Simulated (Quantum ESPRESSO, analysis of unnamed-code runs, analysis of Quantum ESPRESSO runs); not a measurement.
# Ga-H pair in Si: local vibrational mode against experiment (Quantum ESPRESSO)

How near does this set-up come to the measured local vibrational mode? Subject: Ga-H pair in Si. Set-up: PBE, JTH 2.0 PBE, 32-site cell, PBE lattice, k: the single point 1/4 1/4 1/4. The model is a cell of 32 host atoms with Ga put on another atom's site and H put in between. The frequencies come from force constants among the defect atom and its neighbours, with the masses of the isotopes named. Other potentials or another program check that the number doesn't hang on one set of files.

**The experiment.** Si-H stretch, 1H: 2171 cm⁻¹, by IR absorption (quoted in “Local vibrational modes of impurities in silicon”, 2008, M.D. McCluskey, quoting earlier work (1987)). The calculation is set beside it at the end.

Program: Quantum ESPRESSO 7.5. Level of theory: Quantum ESPRESSO plane-wave DFT, PBE, JTH 2.0 PBE potentials; relaxation of all atoms of a defect supercell. Results are calculated unless marked as measured.

### 1. The starting structure

The cell holds 33 atoms: 31 Si, 1 Ga and 1 H. Its edges and angles: a = 9.473 Å, b = 9.473 Å, c = 9.473 Å, α = 109.5°, β = 109.5°, γ = 109.5°. It derives from Si (space group Fd-3m). Nearest the centre at fractional (0.441, 0.500, 0.500): H33 at 0.57 Å, Ga11 at 0.99 Å, Si23 at 2.05 Å, Si32 at 2.59 Å, Si26 at 2.61 Å, Si27 at 2.62 Å, Si8 at 3.42 Å, Si7 at 3.43 Å.

The host's primitive cell comes from a first run (Quantum ESPRESSO plane-wave DFT, PBE, JTH 2.0 PBE potentials; relaxation of cell and atoms of a defect-free cell): vectors of 3.867, 3.867 and 3.867 Å. That is 20.45 Å³ an atom, 2.1 % over the diffraction cell's volume. The supercell is built on it.

### 2. Relaxation, charge 0

Every later number rests on the structure around the defect, so the atoms are relaxed at the host's lattice first.

File pw.in:

```
&CONTROL
  calculation = 'relax'
  prefix = 'pwscf'
  outdir = './tmp'
  pseudo_dir = './pseudo'
  tprnfor = .true.
  disk_io = 'low'
  nstep = 70
  forc_conv_thr = 0.00039
  etot_conv_thr = 0.0001
/
&SYSTEM
  ibrav = 0
  nat = 33
  ntyp = 3
  ecutwfc = 40
  ecutrho = 240
  nbnd = 73
  occupations = 'smearing'
  smearing = 'fd'
  degauss = 0.00073499
  nosym = .true.
/
&ELECTRONS
  conv_thr = 3d-08
  electron_maxstep = 100
  mixing_beta = 0.5
/
&IONS
  ion_dynamics = 'bfgs'
/
ATOMIC_SPECIES
Si    28.0850 Si.GGA_PBE-JTH.UPF
Ga    69.7230 Ga.GGA_PBE-JTH.UPF
H      1.0080 H.GGA_PBE-JTH.UPF
CELL_PARAMETERS angstrom
  -5.4694086371    5.4694086371    5.4694086371
   5.4694086371   -5.4694086371    5.4694086371
   5.4694086371    5.4694086371   -5.4694086371
ATOMIC_POSITIONS crystal
Si     0.0014646236   -0.0010680013    0.4997500108
Si    -0.0018554664    0.2475341080    0.2483167793
Si     0.0024327232    0.5010867398    0.0018779909
Si    -0.0021682988    0.7498932742    0.7499298482
Si     0.2505677057   -0.0017657828    0.2488878506
Si     0.2507524705    0.2487721226    0.0011803417
Si     0.2519668539    0.5024349210    0.7515407837
Si     0.2523182823    0.7504177303    0.5002910462
Si     0.4991039230   -0.0020942071    0.0002333121
Si     0.4991298496    0.2474803172    0.7491694508
Ga     0.5462009793    0.5009275106    0.4988177902
Si     0.5011191544    0.7503285824    0.2485918851
Si     0.7480701922   -0.0020771705    0.7477290822
Si     0.7480369535    0.2476166232    0.4989270707
Si     0.7519572697    0.5003515341    0.2520160606
Si     0.7517683454    0.7516951583    0.0024916028
Si    -0.0014551796   -0.0018221493    0.2475002488
Si    -0.0004402250    0.2517506496    0.0013725435
Si     0.0015147536    0.5025408942    0.7510356419
Si    -0.0005898279    0.7518604506    0.5007330683
Si     0.2507841517   -0.0016296539   -0.0009252560
Si     0.2480895369    0.2498084460    0.7505263192
Si     0.2260004613    0.5016445207    0.5020408083
Si     0.2491921411    0.7505467859    0.2517070314
Si     0.5008463324    0.0007401645    0.7485564439
Si     0.5024806939    0.2511308339    0.5017903029
Si     0.5022548244    0.5016493865    0.2503928418
Si     0.4980361368    0.7498653458    0.0004175754
Si     0.7476557085   -0.0020605817    0.4982288237
Si     0.7515658247    0.2523967888    0.2506085355
Si     0.7512654865    0.4993768169   -0.0011956614
Si     0.7477418425    0.7485015564    0.7477801379
H      0.3823914264    0.5018788600    0.5009921536
K_POINTS crystal
1
0.25 0.25 0.25 1.0
```

Started as:

```sh
> OMP_NUM_THREADS=1 mpirun -n 4 pw.x -in pw.in > pw.out
```

Log:

```text
This program is part of the open-source Quantum ESPRESSO suite
     for quantum simulation of materials; please cite
         "P. Giannozzi et al., J. Phys.:Condens. Matter 21 395502 (2009);
         "P. Giannozzi et al., J. Phys.:Condens. Matter 29 465901 (2017);
         "P. Giannozzi et al., J. Chem. Phys. 152 154105 (2020);
          URL
     in publications or presentations arising from this work. More details at

     file Si.GGA_PBE-JTH.UPF: wavefunction(s)  0S 0P renormalized
     file Ga.GGA_PBE-JTH.UPF: wavefunction(s)  0S 4P 0P 3D 0D renormalized
     file H.GGA_PBE-JTH.UPF: wavefunction(s)  1S 0S 0P renormalized

     Subspace diagonalization in iterative solution of the eigenvalue problem:
     a serial algorithm will be used

     --------------------
     sticks:   dense  smooth     PW     G-vecs:    dense   smooth      PW
     Min        1441     958    258                69245    37664    5303
     Max        1442     959    259                69246    37666    5305
     Sum        5767    3835   1035               276983   150661   21217

     Using Slab Decomposition

     bravais-lattice index     =            0
     lattice parameter (alat)  =      17.9019  a.u.
     unit-cell volume          =    4416.4947 (a.u.)^3
     number of atoms/cell      =           33
     number of atomic types    =            3
     number of electrons       =       138.00
     number of Kohn-Sham states=           73
     kinetic-energy cutoff     =      40.0000  Ry
     charge density cutoff     =     240.0000  Ry
     scf convergence threshold =      3.0E-08
     mixing beta               =       0.5000
     number of iterations used =            8  plain     mixing
     energy convergence thresh.=      1.0E-04
     force convergence thresh. =      3.9E-04
     Exchange-correlation= SLA PW PBX PBC
                           (   1   4   3   4   0   0   0)
     nstep                     =           70

     celldm(1)=  17.901930  celldm(2)=   0.000000  celldm(3)=   0.000000
     celldm(4)=   0.000000  celldm(5)=   0.000000  celldm(6)=   0.000000

     crystal axes: (cart. coord. in units of alat)
               a(1) = (  -0.577350   0.577350   0.577350 )
               a(2) = (   0.577350  -0.577350   0.577350 )
               a(3) = (   0.577350   0.577350  -0.577350 )

     reciprocal axes: (cart. coord. in units 2 pi/alat)
               b(1) = ( -0.000000  0.866025  0.866025 )
               b(2) = (  0.866025 -0.000000  0.866025 )
               b(3) = (  0.866025  0.866025  0.000000 )

     PseudoPot. # 1 for Si read from file:
     Si.GGA_PBE-JTH.UPF
     Pseudo is Projector augmented-wave + core cor, Zval =  4.0
     Generated using ATOMPAW code
     Shape of augmentation charge: BESSEL
     Using radial grid of  988 points,  4 beta functions with:
                l(1) =   0
                l(2) =   0
                l(3) =   1
                l(4) =   1
     Q(r) pseudized with 0 coefficients

     PseudoPot. # 2 for Ga read from file:
     Ga.GGA_PBE-JTH.UPF
     Pseudo is Projector augmented-wave + core cor, Zval = 13.0
     Generated using ATOMPAW code
     Shape of augmentation charge: BESSEL
     Using radial grid of 1052 points,  6 beta functions with:
                l(1) =   0
                l(2) =   0
                l(3) =   1
                l(4) =   1
                l(5) =   2
                l(6) =   2
     Q(r) pseudized with 0 coefficients

     PseudoPot. # 3 for H  read from file:
     H.GGA_PBE-JTH.UPF
     Pseudo is Projector augmented-wave + core cor, Zval =  1.0
     Generated using ATOMPAW code
     Shape of augmentation charge: SINC**2
     Using radial grid of  777 points,  3 beta functions with:
                l(1) =   0
                l(2) =   0
                l(3) =   1
     Q(r) pseudized with 0 coefficients

     atomic species   valence    mass     pseudopotential
     Si                4.00    28.08500     Si( 1.00)
     Ga               13.00    69.72300     Ga( 1.00)
     H                 1.00     1.00800     H ( 1.00)

     No symmetry found

   Cartesian axes

     site n.     atom                  positions (alat units)
         1        Si     tau(   1) = (   0.2870686   0.2899930  -0.2883018  )
         2        Si     tau(   2) = (   0.2873509  -0.0006194  -0.0015231  )
         3        Si     tau(   3) = (   0.2889823  -0.2868138   0.2896228  )
         4        Si     tau(   4) = (   0.8671752  -0.0012308  -0.0012730  )
         5        Si     tau(   5) = (  -0.0019893   0.2893803  -0.0000496  )
         6        Si     tau(   6) = (  -0.0004619   0.0018248   0.2877192  )
         7        Si     tau(   7) = (   0.5785101   0.2892945   0.0016518  )
         8        Si     tau(   8) = (   0.5764210   0.0012653   0.2900867  )
         9        Si     tau(   9) = (  -0.2892322   0.2895016   0.2868140  )
        10        Si     tau(  10) = (   0.2872433   0.5778231  -0.0014776  )
        11        Ga     tau(  11) = (   0.2618539   0.3141312   0.3165673  )
        12        Si     tau(  12) = (   0.2874057  -0.0003565   0.5789991  )
        13        Si     tau(  13) = (  -0.0013962   0.8647994  -0.0010023  )
        14        Si     tau(  14) = (  -0.0008621   0.5769735   0.2867852  )
        15        Si     tau(  15) = (   0.0002369   0.2907662   0.5775193  )
        16        Si     tau(  16) = (   0.0013963   0.0014808   0.8665865  )
        17        Si     tau(  17) = (   0.1426825   0.1431062  -0.1447865  )
[...]
25        Si     tau(  25) = (   0.1434428   0.7209157  -0.1425882  )
        26        Si     tau(  26) = (   0.1445919   0.4348257   0.1453891  )
        27        Si     tau(  27) = (   0.1442148   0.1449139   0.4350400  )
        28        Si     tau(  28) = (   0.1456347  -0.1451526   0.7202352  )
        29        Si     tau(  29) = (  -0.1451964   0.7205014   0.1428170  )
        30        Si     tau(  30) = (  -0.1435065   0.4328843   0.4349492  )
        31        Si     tau(  31) = (  -0.1461183   0.1447377   0.7227490  )
        32        Si     tau(  32) = (   0.4321697   0.4312924   0.4321255  )
        33        H      tau(  33) = (   0.3582341   0.2202619   0.2212857  )

     number of k points=     1  Fermi-Dirac smearing, width (Ry)=  0.0007
                       cart. coord. in units 2pi/alat
        k(    1) = (   0.4330127   0.4330127   0.4330127), wk =   2.0000000

     Dense  grid:   276983 G-vectors     FFT dimensions: (  90,  90,  90)

     Smooth grid:   150661 G-vectors     FFT dimensions: (  75,  75,  75)

     Check: negative core charge=   -0.000003

[...]
ethr =  2.69E-12,  avg # of iterations = 10.0

     negative rho (up, down):  1.790E-01 0.000E+00

     total energy              =   -1727.36656462 Ry
     estimated scf accuracy    <          1.2E-09 Ry

     iteration #  6     ecut=    40.00 Ry     beta= 0.50
     Davidson diagonalization with overlap
     ethr =  8.98E-13,  avg # of iterations =  3.0

     negative rho (up, down):  1.790E-01 0.000E+00

     End of self-consistent calculation

          k = 0.4330 0.4330 0.4330 ( 18876 PWs)   bands (ev):

    -8.4259  -8.2839  -8.2837  -8.1998  -8.1996  -5.0173  -4.9259  -4.9257
    -4.7983  -3.3102  -3.0915  -3.0913  -3.0498  -3.0495  -3.0404  -3.0399
    -3.0386  -3.0338  -2.9362  -2.9359  -2.6232  -0.4993  -0.2491  -0.2452
    -0.2449  -0.2189  -0.2185  -0.2001  -0.1987  -0.1985   0.0008   0.0012
     0.0176   1.9724   2.2637   2.2639   2.2702   2.3448   2.5769   2.5773
     2.6099   2.6482   2.6744   2.6748   2.7040   2.7045   2.7517   2.9625
     2.9628   3.7510   3.8730   3.8731   3.9230   3.9372   3.9375   3.9428
[...]
7.6110

     the Fermi energy is     6.6962 ev

!    total energy              =   -1727.36656462 Ry
     total all-electron energy =     -1727.366565 Ry
     estimated scf accuracy    <          1.7E-10 Ry
     smearing contrib. (-TS)   =       0.00000000 Ry
     internal energy E=F+TS    =   -1727.36656462 Ry

     The total energy is F=E-TS. E is the sum of the following terms:
     one-electron contribution =     -75.08360441 Ry
     hartree contribution      =      93.65145821 Ry
     xc contribution           =    -162.47317570 Ry
     ewald contribution        =    -320.26871293 Ry
     one-center paw contrib.   =   -1263.19252979 Ry

     convergence has been achieved in   6 iterations

     negative rho (up, down):  1.790E-01 0.000E+00

     Forces acting on atoms (cartesian axes, Ry/au):

[...]
Total force =     0.001458     Total SCF correction =     0.000031
     Energy error            =      4.4E-06 Ry
     Gradient error          =      4.3E-04 Ry/Bohr

     number of scf cycles    =  14
     number of bfgs steps    =  13

     energy             old  =   -1727.3665602402 Ry
     energy             new  =   -1727.3665646190 Ry

     CASE: energy            _new < energy            _old

     new trust radius        =       0.0020750115 bohr
     new conv_thr            =       0.0000000003 Ry

ATOMIC_POSITIONS (crystal)
[...]
NEW-OLD atomic charge density approx. for the potential

     Check: negative core charge=   -0.000003

     negative rho (up, down):  1.790E-01 0.000E+00

     Self-consistent Calculation

     iteration #  1     ecut=    40.00 Ry     beta= 0.50
     Davidson diagonalization with overlap
     ethr =  1.00E-06,  avg # of iterations =  2.0

     Threshold (ethr) on eigenvalues was too large:
     Diagonalizing with lowered threshold

     Davidson diagonalization with overlap
     ethr =  4.24E-10,  avg # of iterations =  6.0

     negative rho (up, down):  1.790E-01 0.000E+00

     total energy              =   -1727.36656840 Ry
     estimated scf accuracy    <       0.00000072 Ry

     iteration #  2     ecut=    40.00 Ry     beta= 0.50
     Davidson diagonalization with overlap
     ethr =  5.22E-10,  avg # of iterations =  2.0

     negative rho (up, down):  1.790E-01 0.000E+00

     total energy              =   -1727.36656848 Ry
     estimated scf accuracy    <       0.00000022 Ry

     iteration #  3     ecut=    40.00 Ry     beta= 0.50
     Davidson diagonalization with overlap
     ethr =  1.57E-10,  avg # of iterations =  3.0

     negative rho (up, down):  1.790E-01 0.000E+00

     total energy              =   -1727.36656853 Ry
     estimated scf accuracy    <       0.00000007 Ry

     iteration #  4     ecut=    40.00 Ry     beta= 0.50
     Davidson diagonalization with overlap
     ethr =  5.14E-11,  avg # of iterations =  4.0

     negative rho (up, down):  1.790E-01 0.000E+00

     total energy              =   -1727.36656854 Ry
     estimated scf accuracy    <          3.4E-09 Ry

     iteration #  5     ecut=    40.00 Ry     beta= 0.50
     Davidson diagonalization with overlap
     ethr =  2.46E-12,  avg # of iterations = 14.0

     negative rho (up, down):  1.790E-01 0.000E+00

     total energy              =   -1727.36656855 Ry
     estimated scf accuracy    <          1.6E-09 Ry

     iteration #  6     ecut=    40.00 Ry     beta= 0.50
     Davidson diagonalization with overlap
     ethr =  1.17E-12,  avg # of iterations =  3.0

     negative rho (up, down):  1.790E-01 0.000E+00

     End of self-consistent calculation

          k = 0.4330 0.4330 0.4330 ( 18876 PWs)   bands (ev):

[...]
-4.7986  -3.3108  -3.0911  -3.0909  -3.0497  -3.0495  -3.0402  -3.0398
    -3.0382  -3.0345  -2.9364  -2.9362  -2.6233  -0.4992  -0.2488  -0.2453
    -0.2449  -0.2188  -0.2185  -0.2003  -0.1986  -0.1982   0.0005   0.0009
     0.0175   1.9725   2.2637   2.2640   2.2700   2.3449   2.5768   2.5771
     2.6103   2.6483   2.6744   2.6748   2.7041   2.7044   2.7520   2.9622
     2.9625   3.7514   3.8730   3.8731   3.9232   3.9374   3.9378   3.9429
     4.0124   4.0128   4.0469   4.3511   4.3515   5.2836   5.3386   5.3390
     5.3752   5.3757   5.3906   5.7251   5.7254   7.3633   7.5691   7.6105
     7.6113

     the Fermi energy is     6.6964 ev

!    total energy              =   -1727.36656855 Ry
     total all-electron energy =     -1727.366569 Ry
     estimated scf accuracy    <          2.1E-10 Ry
     smearing contrib. (-TS)   =       0.00000000 Ry
     internal energy E=F+TS    =   -1727.36656855 Ry

     The total energy is F=E-TS. E is the sum of the following terms:
     one-electron contribution =     -75.08440658 Ry
     hartree contribution      =      93.65178056 Ry
     xc contribution           =    -162.47323680 Ry
     ewald contribution        =    -320.26817412 Ry
     one-center paw contrib.   =   -1263.19253160 Ry

     convergence has been achieved in   6 iterations

     negative rho (up, down):  1.790E-01 0.000E+00

     Forces acting on atoms (cartesian axes, Ry/au):

[...]
atom   26 type  1   force =     0.00028728   -0.00030070   -0.00002014
     atom   27 type  1   force =     0.00034152    0.00008042   -0.00035633
     atom   28 type  1   force =    -0.00012972    0.00010161    0.00007196
     atom   29 type  1   force =     0.00002095    0.00008414    0.00027524
     atom   30 type  1   force =    -0.00019084   -0.00000091    0.00001057
     atom   31 type  1   force =     0.00001023    0.00030538   -0.00017452
     atom   32 type  1   force =    -0.00004293   -0.00010361   -0.00022979
     atom   33 type  3   force =     0.00005540   -0.00005188   -0.00006512

     Total force =     0.001490     Total SCF correction =     0.000037
     Energy error            =      3.9E-06 Ry
     Gradient error          =      3.6E-04 Ry/Bohr

     bfgs converged in  15 scf cycles and  14 bfgs steps
     (criteria: energy <  1.0E-04 Ry, force <  3.9E-04 Ry/Bohr)

     End of BFGS Geometry Optimization

     Final energy             =   -1727.3665685484 Ry

     File ./tmp/pwscf.bfgs deleted, as requested
Begin final coordinates

ATOMIC_POSITIONS (crystal)
[...]
Si               0.5017654661        0.2377330774        0.5000083644
Si               0.5018914460        0.4998697123        0.2376200374
Si               0.5012008634        0.7518079546        0.0001292565
Si               0.7519230442       -0.0021312974        0.4999785342
Si               0.7457380045        0.2483484490        0.2484800295
Si               0.7520040026        0.4999604164       -0.0020897834
Si               0.7638507147        0.7620350115        0.7620584927
H                0.3719646738        0.5017255312        0.5009608913
End final coordinates

=------------------------------------------------------------------------------=
   JOB DONE.
=------------------------------------------------------------------------------=
```

The job ended after 5.5 min (4 MPI ranks of Arm Neoverse V1, shared host; peak memory 1.3 GiB).

Step by step:

```csv
step,energy less that of the first step (eV)
0,0.0000
1,-0.2554
2,-0.4307
3,-0.5171
4,-0.5393
5,-0.5561
6,-0.5596
7,-0.5614
8,-0.5628
9,-0.5641
10,-0.5647
11,-0.5650
12,-0.5651
13,-0.5651
14,-0.5652
```

The atoms that moved most (Å):

```csv
atom,dx,dy,dz,length
Si32,0.064,0.092,0.084,0.140
Si26,-0.079,0.060,-0.067,0.120
Si23,0.054,-0.076,-0.072,0.118
Si27,-0.078,-0.062,0.058,0.115
H33,0.056,-0.056,-0.058,0.098
Si8,0.063,-0.065,0.001,0.091
Ga11,-0.049,0.060,0.037,0.086
Si7,0.043,0.011,-0.069,0.082
```

The relaxed structure:

```xyz
33
Lattice="-5.4694 5.4694 5.4694 5.4694 -5.4694 5.4694 5.4694 5.4694 -5.4694" Properties=species:S:1:pos:R:3 pbc="T T T"
Si    2.7342    2.7347   -2.7322
Si    2.7174   -0.0519   -0.0532
Si    2.7339   -2.7316    2.7345
Si    8.2217    0.0352    0.0342
Si   -0.0188    2.7433   -0.0100
Si   -0.0186   -0.0085    2.7412
Si    5.5232    2.7512   -0.0536
Si    5.5239   -0.0529    2.7495
Si   -2.7371    2.7357    2.7352
Si    2.7280    5.4870   -0.0095
Ga    2.4312    3.0355    3.0361
Si    2.7271   -0.0083    5.4863
Si    0.0087    8.2114    0.0173
Si   -0.0348    5.5051    2.7168
Si   -0.0361    2.7188    5.5052
Si    0.0084    0.0177    8.2107
Si    1.3687    1.3836   -1.3712
Si    1.3697   -1.3701    1.3829
Si    6.8610    1.3613   -1.3917
Si    6.8620   -1.3917    1.3609
Si   -1.3673    1.3906    1.3888
Si    4.0864    4.0989   -1.3716
Si    4.3078    1.1627    1.1617
Si    4.0862   -1.3693    4.0976
Si    1.3710    6.8527   -1.3703
Si    1.2906    4.1789    1.3099
Si    1.2886    1.3107    4.1794
Si    1.3714   -1.3700    6.8525
Si   -1.3896    6.8588    1.3663
Si   -1.3614    4.0795    4.0780
Si   -1.3900    1.3671    6.8589
Si    4.1581    4.1779    4.1777
H     3.4497    2.0302    2.0386
```

Neighbours of the ideal centre at the end:

```csv
atom,distance (Å)
H33,0.667
Ga11,1.078
Si23,2.169
Si32,2.727
Si26,2.729
Si27,2.730
Si2,3.505
Si8,3.506
Si7,3.507
```

Neighbours of the added atoms: H33: Si23 1.50, Ga11 1.74, Si8 3.02 Å.

(Continued in part 2 of 2.)

[Logs are printed without paths, hosts, clocks, repeated set-up lines and the standing remarks that a program may print on its own settings, such as how far it seeks lower states.]

[Hosts, paths, dates, database ids (printed as entryN), source tags and the programs' standing remarks are cut or masked in the printed files.]

[For some hosts the program warned that the k-mesh of the response run may be too coarse for force constants and the static dielectric constant; such warnings are not shown here.]
